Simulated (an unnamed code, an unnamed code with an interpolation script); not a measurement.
# Al2HgS4 (I-4): quasiparticle bands by Wannier interpolation, part 3 of 3

Wanted: quasiparticle gap and band widths of Al2HgS4 (I-4) over the whole zone.

unnamed code; LDA, Wannier functions and G0W0, plane waves, PAW. Known limits of the many-body steps: not at the basis limit; no spin-orbit coupling.

So far. Step 3 (Wannier functions (Al:3s Al:3p Hg:6s Hg:5d S:3p) on …): Near the gap the model misses directly solved bands by 1.2 meV r.m.s. and by 15 meV at most in the window tested. This tests the starting bands, not the corrections carried with them. Step 4 (G0W0 at every point of the mesh: 4×4×4 mesh, 644 empty …): The gap on the mesh goes from 2.03 eV to 3.27 eV, a correction of +1.25 eV.

### 6. LDA+SOC bands, for comparison

The many-body steps leave out spin-orbit coupling, so its effect is taken from a two-component run, with twice the bands.

This step: DFT, LDA with spin-orbit coupling, plane waves, PAW; PAW set soft_1.

The input, input.yaml:

```yaml
crystal:
  lattice:
    - [-2.744, 2.744, 5.13]
    - [2.744, -2.744, 5.13]
    - [2.744, 2.744, -5.13]
  atoms:
    - { symbol: Al, position: [0.5, 0.5, 0.0] }
    - { symbol: Al, position: [0.75, 0.25, 0.5] }
    - { symbol: Hg, position: [0.0, 0.0, 0.0] }
    - { symbol: S, position: [0.397, 0.417, 0.54] }
    - { symbol: S, position: [0.583, 0.123, 0.98] }
    - { symbol: S, position: [0.877, 0.857, 0.46] }
    - { symbol: S, position: [0.143, 0.603, 0.02] }
kpoints:
  mp_grid: { grid: [4, 4, 4] }
  band_path:
    path:
      - [[0.0, 0.0, 0.0], [0.0, 0.0, 0.5], [0.25, 0.25, 0.25], [0.0, 0.5, 0.0], [0.0, 0.0, 0.0], [0.5, 0.5, -0.5], [0.32152757, 0.67847243, -0.32152757]]
      - [[-0.32152757, 0.32152757, 0.32152757], [0.0, 0.0, 0.0]]
      - [[0.0, 0.0, 0.5], [-0.14305515, 0.14305515, 0.5]]
      - [[0.5, 0.5, -0.14305515], [0.5, 0.5, -0.5]]
    npoints: 10
hamiltonian:
  xc: lda
  pseudopotentials: { kind: paw_fr, paw: { folder: soft_1 }, xc_functional: pbe }
scf:
  occupations: { method: fermi_dirac, width: 0.02 }
  n_extra_bands: 12
magnetization:
  noncollinear: true
  spin_orbit: true
output:
  eigenvalues: true
  forces: true
  stress: true
```

On the command line:

```
$ dft run input.yaml --threads 2 --pin off --max-ram 92160MiB --backend cuda --events-out ev --progress --plain --runs-dir out --devices 1 --max-vram 13GiB
```

Numbers of over 12 decimals in the logs are rounded to 6 here.

The log of the run:

```text
[...]
GPUs: using 1 of 1 available (devices: 1).
[...]
non-collinear run that drives no moment, with spin-orbit: no starting moment large enough to seed its density (crystal.atoms[].spin), no starting occupations that ask for one, no magnetisation constraint and no magnetic field, so the semilocal B_xc is pinned to zero
[...]
GPU FFT provider: cuFFT
GPU libraries: cuBLAS 13.8.2, cuFFT 12.4.0, cuSOLVER 12.3.4
Crystal: 7 atoms, lattice volume = 154.506 Å³
Basis set: ecut = 420 eV, 3001 PW (Γ)
Bands: 62, of which v1, the nominal top of the filled ones, is band 50 counted from 1 (49 counted from 0)
Symmetry: 4 space group operations + 4 with time reversal
[...]
k-points: 14 of 64 (time reversal used)
Projection manifold: j_resolved (fully-relativistic pseudo-atomic orbitals)
[...]
GPU buffer pool allocated for 91125 grid points (all kernels)
[...]
SCF iter   1: F=—  HF=-18073.529838 eV  |F-HF|=—  |Δ(HF+E_count)|=         —  Δρ=3.35e-2  dr2=1.88e0  dr2_m=0.00e0 (ungated)  ethr=3.10e-3  |M|=0.00e0 ∫|m|=0.00e0 μB  |m|>n=0.0e0 m-floor=0.0e0 τ_xc=0.0e0  β_m=0.30  ⟨swp⟩=9.8  Hψ=5149  notcnv=0  defer=6
[...]
spin=Noncollinear: Resta preconditioning applied to the charge; magnetization (m_x, m_y, m_z) channels mix plain (no charge-response kernel on spin).
[...]
site 1: m = (+0.0000, +0.0000, +0.0000) μB, |m| = 0.0000 μB  (R = 0.96 Å)
  site 2: m = (+0.0000, +0.0000, +0.0000) μB, |m| = 0.0000 μB  (R = 1.04 Å)
  site 3: m = (+0.0000, +0.0000, +0.0000) μB, |m| = 0.0000 μB  (R = 0.94 Å)
  site 4: m = (+0.0000, +0.0000, +0.0000) μB, |m| = 0.0000 μB  (R = 0.94 Å)
  site 5: m = (+0.0000, +0.0000, +0.0000) μB, |m| = 0.0000 μB  (R = 0.94 Å)
  site 6: m = (+0.0000, +0.0000, +0.0000) μB, |m| = 0.0000 μB  (R = 0.94 Å)
Free energy (F): -18072.894064 eV
[...]
Internal energy: -18072.894064 eV  (E = F + TS)
E sigma→0 (E₀):  -18072.894064 eV
Fermi energy:    5.984012 eV
[...]
--- Forces (eV/Å), atoms counted from 1 ---
  atom   1  Al     0.00000000     0.00000000     0.00000000
  atom   2  Al    -0.00000000    -0.00000000     0.00000000
  atom   3  Hg    -0.00000000    -0.00000000     0.00000000
  atom   4  S     -0.43960185     0.48405666     0.17238548
  atom   5  S      0.48405666     0.43960185    -0.17238548
  atom   6  S      0.43960185    -0.48405666     0.17238548
  atom   7  S     -0.48405666    -0.43960185    -0.17238548
  max |Σ_I F_I| component: 1.11e-16 eV/Å
--- Stress (GPa, compression-positive) ---
       -4.224931      -0.000000      -0.000000
        0.000000      -4.224931      -0.000000
       -0.000000      -0.000000      -2.962997
  P = ⅓ Tr σ = -3.8043 GPa (-38.043 kbar)
--- Band table (eV; the first three rows and the last of 14) ---
  k-point 0: bands = [... 46 lower, 4.9537, 4.9537, 4.9741, 4.9741, 6.9855, 6.9855, 8.2340, 8.2340, ... 8 higher]
  k-point 1: bands = [... 46 lower, 4.5684, 4.5880, 4.8549, 4.8729, 8.1462, 8.1777, 8.9144, 8.9211, ... 8 higher]
  k-point 2: bands = [... 46 lower, 4.7411, 4.7411, 4.8605, 4.8605, 7.5533, 7.5533, 8.7625, 8.7625, ... 8 higher]
  k-point 13: bands = [... 46 lower, 4.2880, 4.2880, 4.4020, 4.4020, 7.8066, 7.8066, 8.3289, 8.3289, ... 8 higher]
[key lines of the parts left out:]
SCF converged after 8 iterations
Magnetization: |M| = 0.0000 μB,  M = (+0.0000, +0.0000, +0.0000) μB
```

It took 11 s on 1 × NVIDIA H100 80GB HBM3 (shared by 6 runs) with 2 threads of AMD EPYC 7R13 (Zen 3), shared host; peak memory 1.5 GiB.

This step gave:

| Item | Value |
| --- | --- |
| pressure | -3.804 GPa |
| filled bands | 50 |
| gap | 2.011 eV |
| valence top at | Γ |
| conduction bottom at | Γ |
| least direct gap | 2.011 eV |

The gap stands −0.02 eV against LDA.

### 7. HSE06 bands, for comparison

This step: DFT, HSE06, plane waves, PAW; PAW set soft_1.

input.yaml: that of step 6 with these lines changed.

```diff
@@ -23,13 +23,8 @@
 hamiltonian:
-  xc: lda
-  pseudopotentials: { kind: paw_fr, paw: { folder: soft_1 }, xc_functional: pbe }
+  xc: hse06
+  pseudopotentials: { kind: paw, paw: { folder: soft_1 } }
 scf:
-  occupations: { method: fermi_dirac, width: 0.02 }
-  n_extra_bands: 12
-magnetization:
-  noncollinear: true
-  spin_orbit: true
+  occupations: { method: fixed }
+  n_extra_bands: 6
 output:
   eigenvalues: true
-  forces: true
-  stress: true
```

The log of the run:

```text
[...]
GPUs: using 1 of 1 available (devices: 1).
[...]
davidson cushion auto → on  (no smearing: the cushion is to keep the highest requested band from converging to the state above it; pin scf.eigensolver.cushion to override)
[...]
GPU FFT provider: cuFFT
GPU libraries: cuBLAS 13.8.2, cuFFT 12.4.0, cuSOLVER 12.3.4
Crystal: 7 atoms, lattice volume = 154.506 Å³
Basis set: ecut = 420 eV, 3001 PW (Γ)
Bands: 31, of which v1, the nominal top of the filled ones, is band 25 counted from 1 (24 counted from 0)
Symmetry: 4 space group operations
[...]
k-points: 14 of 64 (time reversal used)
[...]
GPU buffer pool allocated for 91125 grid points (all kernels)
[...]
SCF iter   1: F=—  HF=-18504.875771 eV  |F-HF|=—  |Δ(HF+E_count)|=         —  Δρ=3.53e-2  dr2=2.12e0  ethr=1.00e-1  ⟨swp⟩=4.6  Hψ=1367  notcnv=0
[...]
SCF iter   5: F=-18504.463690 eV  HF=-18504.463755 eV  |F-HF|=6.48e-5  |Δ(HF+E_count)|=   1.45e-3  Δρ=3.55e-4  dr2=1.58e-4  ethr=3.11e-7  ⟨swp⟩=3.7  Hψ=2347  notcnv=0  defer=1
SCF 1 stopped early in 5 iterations: F = -18504.463690 eV  dr2 = 1.58e-4
[...]
GPU FFT provider: cuFFT
GPU libraries: cuBLAS 13.8.2, cuFFT 12.4.0, cuSOLVER 12.3.4
[...]
GPU buffer pool allocated for 91125 grid points (all kernels)
[...]
SCF 2 stopped early in 6 iterations: F = -18511.019766 eV  dr2 = 2.11e-6
[...]
hybrid outer 1: dexx = +1.813e-2 eV, tail = 3.44e-5 eV
GPU FFT provider: cuFFT
GPU libraries: cuBLAS 13.8.2, cuFFT 12.4.0, cuSOLVER 12.3.4
GPU buffer pool allocated for 91125 grid points (all kernels)
[...]
Frozen-core exchange: fock
SCF iter   1: F=—  HF=-18511.019778 eV  |F-HF|=—  |Δ(HF+E_count)|=         —  Δρ=3.64e-5  dr2=1.20e-6  ethr=3.44e-7  ⟨swp⟩=3.3  Hψ=1080  notcnv=0
[...]
SCF iter   2: F=-18511.019777 eV  HF=-18511.019777 eV  |F-HF|=1.89e-8  |Δ(HF+E_count)|=   2.77e-7  Δρ=1.29e-5  dr2=7.91e-8  ethr=1.20e-10  ⟨swp⟩=2.6  Hψ=2296  notcnv=0
SCF 3 converged in 2 iterations: F = -18511.019777 eV  dr2 = 7.91e-8
hybrid outer 2: dexx = +3.570e-7 eV, tail = 2.07e-7 eV, Δε = 1.25e-3 eV (about 1.02e-4 eV left of the loop's levels)
[...]
hybrid SCF converged: 2 outer / 8 inner (+5 warm-up), last move |dexx| = 3.57e-7 eV, tail = 2.07e-7 eV
Stability not checked: this state was not tested for a lower state beside it, because the functional holds exact exchange (a hybrid, or Hartree-Fock), whose exchange loop this test does not read (fock_operator; see scf.lower_state_search)
Free energy (F): -18511.019778 eV
Frozen-core exchange: fock
[...]
Internal energy: -18511.019778 eV  (E = F + TS)
E sigma→0 (E₀):  -18511.019778 eV
Fermi energy:    4.515591 eV
[...]
--- Band table (eV; the first three rows and the last of 14) ---
  k-point 0: bands = [... 21 lower, 2.9486, 4.4547, 4.5156, 4.5156, 7.7748, 8.8972, 9.4851, 11.3879, ... 2 higher]
  k-point 1: bands = [... 21 lower, 3.3530, 3.5953, 4.1050, 4.4176, 8.9631, 9.6916, 10.4951, 11.0765, ... 2 higher]
  k-point 2: bands = [... 21 lower, 3.9079, 4.0144, 4.3027, 4.3883, 8.3686, 9.5940, 10.6188, 10.8834, ... 2 higher]
  k-point 13: bands = [... 21 lower, 3.3654, 3.5267, 3.9065, 3.9065, 8.5972, 9.0396, 9.0396, 9.8715, ... 2 higher]
```

It took 3.2 min on 1 × NVIDIA H100 80GB HBM3 (shared by 6 runs) with 2 threads; peak memory 1.4 GiB; 5.9 min of CPU time.

This step gave:

```
filled bands         : 25
gap                  : 3.259 eV
valence top at       : Γ
conduction bottom at : Γ
least direct gap     : 3.259 eV
```

The gap stands +1.23 eV against LDA.

### 8. What came out

| Quantity | Value |
| --- | --- |
| LDA gap | 2.03 eV |
| G0W0 gap over the zone | 3.27 eV, direct |
| least direct G0W0 gap, in the model | 3.27 eV |
| with the spin-orbit change | 3.26 eV |
| GW settings | 4×4×4 mesh, 644 empty bands, screening to 150 eV, PAW set soft_1 files |
| known limits | not at the basis limit; no spin-orbit coupling |

What this shows: The Wannier model follows the LDA bands to 1 meV r.m.s. near the gap. The G0W0 gap over the zone is 3.27 eV, direct, from Γ to Γ; on the mesh alone it is 3.27 eV, nearly the same. The valence width in the model goes from 6.23 eV to 6.44 eV. At the band edge the lightest electron mass is 0.20 m_e at the start and 0.22 m_e in G0W0; the G0W0 masses rest on corrections from the 4×4×4 mesh alone and are rough. LDA+SOC gives a gap of 2.01 eV on the same path, a spin-orbit change of −0.02 eV that would bring the G0W0 gap to 3.26 eV. HSE06 gives a gap of 3.26 eV on the same path. Bands and cutoff are finite, so the gap is not at the basis limit. The miss can reach some tenths of an eV and take either sign; the mesh is an error of its own. Beside the filled d shell of Hg, one-shot G0W0 from a semilocal start often leaves the gap short. Above the frozen window of the model the interpolated levels need not meet the computed ones, even at points of the mesh.

[Paths, hosts, dates, memory and timing lines, banners, echoed tables and standing remarks are left out of the program output.]

[Logs are printed without paths, hosts, clocks, repeated set-up lines and the standing remarks that a program may print on its own settings, such as how far it seeks lower states.]

[Runs of the session that timed out or met a known fault of the program may be left out.]

[Hosts, paths, dates, database ids (printed as entryN), source tags and the programs' standing remarks are cut or masked in the printed files.]
